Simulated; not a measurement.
# AlTlTe2 (model structure): what the settings do to the optical spectrum

Settings are changed, step by step, from a base run on AlTlTe2 (model structure). The structure is a model built here, which may or may not match a known phase. It was built so: All Fe replaced by Al and Se replaced by Te in the I-4m2 structure of TlFeSe2.

Calculated with an electronic-structure code; DFT, PBE, plane-wave PAW, default files, scalar-relativistic, independent-particle optical response without local fields.

## (1) Set-up

The structure is tetragonal, space group I-4m2 (No. 119). The conventional cell has a = 3.938 Å, b = 3.938 Å, c = 14.905 Å, α = 90.00°, β = 90.00°, γ = 90.00°. Nearest to Tl lie 8 Te at 3.55 Å. Te has 2 Al at 2.49 Å and 4 Tl at 3.55 Å nearest. Nearest to Al lie 4 Te at 2.49 Å. All Fe replaced by Al and Se replaced by Te in the I-4m2 structure of TlFeSe2. Farther neighbours and most contacts between anions are not listed.

## (2) Relaxation

The structure was built or cut out here, so it is relaxed before any spectrum is computed.

This step: DFT, PBE, plane-wave PAW, default files, scalar-relativistic, relaxation.

The input, input.yaml:

```yaml
crystal:
  lattice:
    - [-1.96891725, 1.96891725, 7.45268535]
    - [1.96891725, -1.96891725, 7.45268535]
    - [1.96891725, 1.96891725, -7.45268535]
  atoms:
    - { symbol: Tl, position: [0.0, 0.0, 0.0] }
    - { symbol: Te, position: [0.352091, 0.352091, 0.0] }
    - { symbol: Te, position: [0.647909, 0.647909, 0.0] }
    - { symbol: Al, position: [0.25, 0.75, 0.5] }
kpoints:
  mp_grid: { grid: [8, 8, 8] }
scf:
  occupations: { method: fermi_dirac, width: 0.05 }
hamiltonian:
  xc: pbe
  pseudopotentials: { kind: paw }
output:
  forces: true
  stress: true
relax:
  f_tol: 0.02
  max_steps: 50
  cell: {}
```

Command:

```console
$ dft run input.yaml --threads 4 --pin off --max-ram 8192MiB --backend cpu --events-out ev --progress --plain --runs-dir out
```

Numbers of over 12 decimals in the logs are rounded to 6 here.

The log of the run:

```text
[...]
cell:  # Å, volume = 132.3610 Å³
    - [-2.102909, 2.102909, 7.482713]
    - [2.102909, -2.102909, 7.482713]
    - [2.102909, 2.102909, -7.482713]
  atoms:
    - { symbol: Tl, position: [-1.236563471195894e-19, -1.2365634711958914e-19, 0] }
    - { symbol: Te, position: [0.359467, 0.359467, 0] }
    - { symbol: Te, position: [0.640533, 0.640533, 0] }
    - { symbol: Al, position: [0.250000, 0.750000, 0.500000] }
[key lines of the parts left out:]
SCF converged after 6 iterations
Free energy (F): -25943.123226 eV
Fermi energy:    7.047454 eV
P = ⅓ Tr σ = 0.0116 GPa (0.116 kbar)
```

Elapsed: 25 s, on 4 threads of Arm Neoverse V2, shared host; peak memory 0.52 GiB.

The steps of the relaxation:

```tsv
step	energy less that of the first step (eV)	largest force component (eV/Å)	pressure (GPa)	volume (Å³)
1	0.0000	1.6570	8.64	115.57
2	-0.5292	0.3445	0.16	129.71
3	-0.5611	0.0416	-0.17	133.46
4	-0.5623	0.0046	-0.05	132.62
5	-0.5624	0.0000	0.00	132.36
6*	-0.5662	0.0001	0.01	132.36
```

Relaxation steps marked * repeat the geometry before them on a plane-wave basis chosen anew for their cell, so energy and pressure can jump there.

Forces are held to the 8 operations that the run works with; a distortion that breaks them can't arise in this run.

```tsv
conventional cell, symmetrised	before	after	change
a (Å)	3.938	4.206	+6.8 %
b (Å)	3.938	4.206	+6.8 %
c (Å)	14.905	14.965	+0.4 %
volume (Å³/atom)	28.89	33.09	+14.5 %
```

The atoms that moved most (Å, as changes of fractional coordinates times the final cell):

```tsv
atom	dx	dy	dz	length
Te3	0.000	0.000	-0.110	0.110
Te2	0.000	0.000	0.110	0.110
```

Final coordinates:

```xyz
4
Lattice="-2.1029 2.1029 7.4827 2.1029 -2.1029 7.4827 2.1029 2.1029 -7.4827" Properties=species:S:1:pos:R:3 pbc="T T T"
Tl    0.0000    0.0000    0.0000
Te    0.0000    0.0000    5.3796
Te    0.0000    0.0000    9.5859
Al    2.1029    0.0000    3.7414
```

The relaxation ends with a largest force component of 1.1e-4 eV/Å and a pressure of 0.01 GPa.

## (3) Spectrum

The spectrum is a sum over vertical transitions between filled and empty bands at the fixed density, so many empty bands are needed.

This step: DFT, PBE, plane-wave PAW, default files, scalar-relativistic, independent-particle optical response without local fields.

The input, input.yaml:

```yaml
crystal:
  lattice:
    - [-2.1029090489, 2.1029090489, 7.4827127841]
    - [2.1029090489, -2.1029090489, 7.4827127841]
    - [2.1029090489, 2.1029090489, -7.4827127841]
  atoms:
    - { symbol: Tl, position: [0.0, 0.0, 0.0] }
    - { symbol: Te, position: [0.3594667111, 0.3594667111, 0.0] }
    - { symbol: Te, position: [0.6405332889, 0.6405332889, 0.0] }
    - { symbol: Al, position: [0.25, 0.75, 0.5] }
kpoints:
  mp_grid: { grid: [8, 8, 8] }
scf:
  occupations: { method: fixed }
hamiltonian:
  xc: pbe
  pseudopotentials: { kind: paw }
output:
  optics:
    e_range: [0, 22]
    de: 0.05
    sigma: 0.2
    nscf_kmesh: { grid: [12, 12, 12] }
    bands: { spectra_wanted_up_to: 22 }
```

The log of the run:

```text
[...]
Crystal: 4 atoms, lattice volume = 132.361 Å³
Basis set: ecut = 420 eV, 2549 PW (Γ), FFT grids on a1+a3, a2+a3, a3
Bands: 29, of which v1, the nominal top of the filled ones, is band 24 counted from 1 (23 counted from 0)
[...]
k-points: 59 of 512 (time reversal used)
[...]
SCF 1 converged in 9 iterations: F = -25943.123210 eV  dr2 = 5.05e-12
[...]
SCF converged after 9 iterations
Free energy (F): -25943.123210 eV
[...]
Fermi energy:    6.793111 eV
[...]
(head of the table of spectra)
# eps_inf(xx yy zz) = 11.262620 11.262620 11.533296
# eps_inf_bands = all
# eps_inf_summed_bands(xx yy zz) = 11.207087 11.207087 11.478222
# eps_inf_completed(xx yy zz) = 11.262620 11.262620 11.533296
# k_sum = mesh_cells
# eps2_relative_error = 0.0009
# eps_inf_relative_error = 0.0037
# f_sum_n_eff(xx yy zz) = 37.202992 37.202992 37.262890 of n_electrons = 48.000000
# f_sum_n_eff_momentum_only(xx yy zz) = 21.275848 21.275848 21.282828
# n_bands = 89
# n_bands_set_by = photon_energy
# valid_up_to_ev = 28.739374
# evaluated_top_ev = 68.650000
# all_electron_strengths = true
# band_completion = completed
# lanczos_steps = 7
# wanted_up_to_ev = 22.000000
# change_inside_cells = 0.0004 (estimated)
```

It took 3.2 min on 4 threads; peak memory 3.7 GiB; 12 min of CPU time.

Read-outs, printed or worked out from the files:

| Item | Value |
| --- | --- |
| electronic dielectric constant ε∞, mean over x, y and z (by symmetry where fewer were run) | 11.35 |
| absorption onset, first axis (α over 10⁴ cm⁻¹, or the direct gap if that lies higher) | 1.022 eV |
| main peak of Im epsilon, first axis | 3.590 eV |
| centre of weight of the strongest loss peak in the window | 14.92 eV |
| photocurrent from vertical transitions in a film 500 nm thick on a perfect mirror (two passes), AM1.5G, no front reflection, all carriers collected | 46.74 mA/cm² |
| least direct gap on the mesh | 0.9572 eV |
| bands summed | 89 |
| spectra valid up to | 28.74 eV |
| program's estimate of the k-sum error in Im epsilon | 0.09 % |
| electrons in the f-sum | 37.20 |

Table of Im ε by photon energy; read off at these points:

```tsv
photon energy (eV)	E ∥ x or y	E ∥ z
0.0	0	0
1.0	0.624	0.0266
2.0	5.06	7.17
3.0	15.2	14.4
3.3	17.2	20.7
3.6	17.5	19.3
4.0	13.7	14.4
5.0	8.31	8.46
6.0	4.10	4.92
7.0	4.25	3.98
8.0	2.63	2.52
9.0	1.87	1.14
10.0	1.04	1.01
11.0	0.648	0.710
12.0	0.576	0.604
13.0	0.762	0.697
14.0	0.696	0.632
15.0	0.566	0.563
16.0	0.388	0.402
17.0	0.268	0.268
18.0	0.212	0.211
19.0	0.177	0.154
20.0	0.180	0.160
21.0	0.175	0.163
22.0	0.170	0.151
```

The Im ε (E ∥ x or y) has its highest peak at 3.6 eV. 

## (4) Sum at the mesh points, 11×11×11

Without k·p interpolation the sum runs over the mesh points alone, as most programs do it; it is cheaper and noisier.

input.yaml, as its differences from that of step 3:

```diff
@@ -22,3 +22,4 @@
     sigma: 0.2
-    nscf_kmesh: { grid: [12, 12, 12] }
+    nscf_kmesh: { grid: [11, 11, 11] }
+    kdotp_interpolation: "off"
     bands: { spectra_wanted_up_to: 22 }
```

The log of the run:

```text
[...]
Crystal: 4 atoms, lattice volume = 132.361 Å³
Basis set: ecut = 420 eV, 2549 PW (Γ), FFT grids on a1+a3, a2+a3, a3
Bands: 29, of which v1, the nominal top of the filled ones, is band 24 counted from 1 (23 counted from 0)
[...]
k-points: 59 of 512 (time reversal used)
[...]
SCF 1 converged in 9 iterations: F = -25943.123210 eV  dr2 = 5.05e-12
[...]
SCF converged after 9 iterations
Free energy (F): -25943.123210 eV
[...]
Fermi energy:    6.793111 eV
[...]
(head of the table of spectra)
# eps_inf(xx yy zz) = 11.371336 11.371336 11.526234
# eps_inf_bands = all
# eps_inf_summed_bands(xx yy zz) = 11.315799 11.315799 11.471155
# eps_inf_completed(xx yy zz) = 11.371336 11.371336 11.526234
# k_sum = mesh_points (output.optics.kdotp_interpolation: off)
# eps_inf_relative_error = 0.0116
# f_sum_n_eff(xx yy zz) = 37.205124 37.205124 37.254442 of n_electrons = 48.000000
# f_sum_n_eff_momentum_only(xx yy zz) = 21.286260 21.286260 21.282163
# n_bands = 89
# n_bands_set_by = photon_energy
# valid_up_to_ev = 28.754330
# evaluated_top_ev = 68.650000
# all_electron_strengths = true
# band_completion = completed
# lanczos_steps = 7
# wanted_up_to_ev = 22.000000
```

The job ended after 72 s (4 threads; peak memory 1.6 GiB).

This step gave:

```
electronic dielectric constant ε∞, mean over x, y and z (by symmetry where fewer were run) : 11.42
centre of weight of the strongest loss peak in the window                                  : 14.90 eV
least direct gap on the mesh                                                               : 0.9378 eV
spectra valid up to                                                                        : 28.75 eV
electrons in the f-sum                                                                     : 37.21
```

The sum runs over mesh points 0.19 Å⁻¹ apart with no interpolation, so peaks are partly noise of the mesh and static values carry its error.

The runs together, line E ∥ x or y. The Im ε, E ∥ x or y by photon energy; read off at these points:

```tsv
photon energy (eV)	base run	sum at the mesh points, 11×11×11
0.00	0	0
0.50	4.8e-4	0.00213
1.00	0.624	0.933
1.50	2.51	2.38
2.00	5.06	5.11
2.50	9.34	10.2
3.00	15.2	13.7
3.50	17.3	17.9
3.60	17.5	17.6
4.00	13.7	13.5
4.50	11.2	11.9
5.00	8.31	7.68
5.50	7.81	7.99
6.00	4.10	4.30
6.50	4.92	4.87
7.00	4.25	4.33
7.50	2.98	3.04
8.00	2.63	2.57
8.50	2.26	2.29
9.00	1.87	1.87
9.50	1.29	1.33
10.00	1.04	1.03
10.50	0.787	0.791
11.00	0.648	0.715
11.50	0.547	0.515
12.00	0.576	0.556
12.50	0.641	0.657
13.00	0.762	0.773
13.50	0.610	0.605
14.00	0.696	0.693
14.50	0.637	0.628
15.00	0.566	0.575
15.50	0.479	0.482
16.00	0.388	0.384
16.50	0.360	0.361
17.00	0.268	0.256
17.50	0.234	0.249
18.00	0.212	0.217
18.50	0.190	0.183
19.00	0.177	0.169
19.50	0.171	0.173
20.00	0.180	0.183
20.50	0.175	0.176
21.00	0.175	0.179
21.50	0.171	0.166
22.00	0.170	0.172
```

ε∞ stays at 11.4, the least direct gap goes from 0.957 to 0.938 eV and the centre of weight of the strongest loss peak stays at 14.9 eV, in 38 % of the base run's time.

## (5) Norm-conserving files

Norm-conserving potentials need a higher cutoff and treat the core region otherwise than PAW, so they check the potentials.

This step: DFT, PBE, plane waves, norm-conserving files, scalar-relativistic, independent-particle optical response without local fields.

input.yaml, as its differences from that of step 4:

```diff
@@ -16,3 +16,3 @@
   xc: pbe
-  pseudopotentials: { kind: paw }
+  pseudopotentials: { kind: nc }
 output:
@@ -22,4 +22,3 @@
     sigma: 0.2
-    nscf_kmesh: { grid: [11, 11, 11] }
-    kdotp_interpolation: "off"
+    nscf_kmesh: { grid: [12, 12, 12] }
     bands: { spectra_wanted_up_to: 22 }
```

The log of the run:

```text
[...]
Crystal: 4 atoms, lattice volume = 132.361 Å³
Basis set: ecut = 1120 eV, 11365 PW (Γ), FFT grids on a1+a3, a2+a3, a3
Bands: 29, of which v1, the nominal top of the filled ones, is band 24 counted from 1 (23 counted from 0)
[...]
k-points: 59 of 512 (time reversal used)
[...]
SCF 1 converged in 8 iterations: F = -8091.122256 eV  dr2 = 3.58e-8
[...]
SCF converged after 8 iterations
Free energy (F): -8091.122256 eV
[...]
Fermi energy:    6.912023 eV
[...]
(head of the table of spectra)
# eps_inf(xx yy zz) = 11.277577 11.277577 11.542260
# eps_inf_bands = all
# eps_inf_summed_bands(xx yy zz) = 11.215175 11.215175 11.480304
# eps_inf_completed(xx yy zz) = 11.277577 11.277577 11.542260
# k_sum = mesh_cells
# eps2_relative_error = 0.0014
# eps_inf_relative_error = 0.0037
# f_sum_n_eff(xx yy zz) = 37.145545 37.145545 37.197281 of n_electrons = 48.000000
# f_sum_n_eff_momentum_only(xx yy zz) = 40.943243 40.943243 40.977303
# n_bands = 89
# n_bands_set_by = photon_energy
# valid_up_to_ev = 28.779216
# evaluated_top_ev = 68.750000
# band_completion = completed
# lanczos_steps = 14
# wanted_up_to_ev = 22.000000
# change_inside_cells = 0.0004 (estimated)
```

Elapsed: 16 min, on 4 threads; peak memory 6 GiB; 61 min of CPU time.

This step gave:

```
electronic dielectric constant ε∞, mean over x, y and z (by symmetry where fewer were run) : 11.37
main peak of Im epsilon, first axis                                                        : 3.587 eV
centre of weight of the strongest loss peak in the window                                  : 14.88 eV
least direct gap on the mesh                                                               : 0.9576 eV
spectra valid up to                                                                        : 28.78 eV
program's estimate of the k-sum error in Im epsilon                                        : 0.14 %
electrons in the f-sum                                                                     : 37.15
```

The runs together, line E ∥ x or y. Im ε, E ∥ x or y against photon energy; read off at these points:

```tsv
photon energy (eV)	base run	norm-conserving files
0.0	0	0
1.0	0.624	0.626
2.0	5.06	5.07
3.0	15.2	15.2
3.6	17.5	17.4
4.0	13.7	13.7
5.0	8.31	8.33
6.0	4.10	4.10
7.0	4.25	4.25
8.0	2.63	2.64
9.0	1.87	1.88
10.0	1.04	1.04
11.0	0.648	0.653
12.0	0.576	0.577
13.0	0.762	0.767
14.0	0.696	0.700
15.0	0.566	0.570
16.0	0.388	0.391
17.0	0.268	0.269
18.0	0.212	0.213
19.0	0.177	0.178
20.0	0.180	0.182
21.0	0.175	0.177
22.0	0.170	0.171
```

ε∞ stays at 11.4, the least direct gap hardly moves (0.9572 to 0.9576 eV), the onset stays at 1.02 eV and the main peak stays at 3.59 eV, at 5.0 times the base run's time.

## (6) All-electron LAPW

An all-electron basis checks the pseudopotential approximation; it sums at mesh points, without interpolation.

This step: DFT, PBE, all-electron LAPW, scalar-relativistic, independent-particle optical response without local fields.

input.yaml, as its differences from that of step 5:

```diff
@@ -16,3 +16,3 @@
   xc: pbe
-  pseudopotentials: { kind: nc }
+  pseudopotentials: { kind: all_electron, lapw: {} }
 output:
```

The log of the run:

```text
[...]
Crystal: 4 atoms, lattice volume = 132.361 Å³
Basis set: ecut = 262.297455 eV, 1279 PW (Γ), FFT grids on a1+a3, a2+a3, a3, exchange–correlation at level 2
Bands: 57, of which v1, the nominal top of the filled ones, is band 47 counted from 1 (46 counted from 0)
[...]
k-points: 59 of 512 (time reversal used)
[...]
SCF 1 converged in 14 iterations: F = -927154.034922 eV  dr2 = 1.02e-12
[...]
SCF converged after 14 iterations
Free energy (F): -927154.034922 eV
[...]
Fermi energy:    9.181726 eV
[...]
(head of the table of spectra)
# eps_inf(xx yy zz) = 11.304463 11.304463 11.499626
# eps_inf_bands = summed_not_served
# eps_inf_summed_bands(xx yy zz) = 11.304463 11.304463 11.499626
# eps_inf_relative_error = 0.0082
# f_sum_n_eff(xx yy zz) = 46.597976 46.597976 46.609456 of n_electrons = 94.000000
# n_bands = 130
# n_bands_set_by = photon_energy
# valid_up_to_ev = 34.075225
# evaluated_top_ev = 195.750000
```

Run time: 5.4 min. Hardware: 4 threads; peak memory 1.9 GiB.

Read-outs, printed or worked out from the files:

- centre of weight of the strongest loss peak in the window: 15.20 eV
- least direct gap on the mesh: 0.9595 eV
- bands summed: 130
- spectra valid up to: 34.08 eV
- electrons in the f-sum: 46.60

The sum runs over mesh points 0.18 Å⁻¹ apart with no interpolation, so peaks are partly noise of the mesh and static values carry its error.

The runs together, line E ∥ x or y. Table of Im ε, E ∥ x or y by photon energy; read off at these points:

```tsv
photon energy (eV)	base run	all-electron LAPW
0.50	4.8e-4	0.00109
1.00	0.624	0.913
1.50	2.51	2.64
2.00	5.06	4.80
2.50	9.34	10.8
3.00	15.2	14.3
3.40	17.2	18.2
3.50	17.3	17.7
3.60	17.5	17.2
4.00	13.7	13.6
4.50	11.2	11.8
5.00	8.31	7.68
5.50	7.81	8.07
6.00	4.10	4.31
6.50	4.92	4.98
7.00	4.25	4.26
7.50	2.98	2.98
8.00	2.63	2.78
8.50	2.26	2.16
9.00	1.87	1.88
9.50	1.29	1.28
10.00	1.04	1.07
10.50	0.787	0.822
11.00	0.648	0.613
11.50	0.547	0.548
12.00	0.576	0.603
12.50	0.641	0.643
13.00	0.762	0.773
13.50	0.610	0.600
14.00	0.696	0.697
14.50	0.637	0.648
15.00	0.566	0.567
15.50	0.479	0.477
16.00	0.388	0.385
16.50	0.360	0.357
17.00	0.268	0.280
17.50	0.234	0.228
18.00	0.212	0.206
18.50	0.190	0.190
19.00	0.177	0.181
19.50	0.171	0.166
20.00	0.180	0.175
20.50	0.175	0.178
21.00	0.175	0.174
21.50	0.171	0.172
22.00	0.170	0.166
```

ε∞ stays at 11.4, the least direct gap goes from 0.957 to 0.960 eV and the centre of weight of the strongest loss peak goes from 14.9 to 15.2 eV, at 1.7 times the base run's time. This run lacks the estimate for the higher bands; the summed bands alone gave 11.3 in the other. Part of this change is the error of a sum at mesh points without interpolation, not the method.

(Part 1 of 2 ends here.)

[Logs are printed without paths, hosts, clocks, repeated set-up lines and the standing remarks that a program may print on its own settings, such as how far it seeks lower states.]

[Hosts, paths, dates, database ids (printed as entryN), source tags and the programs' standing remarks are cut or masked in the printed files.]
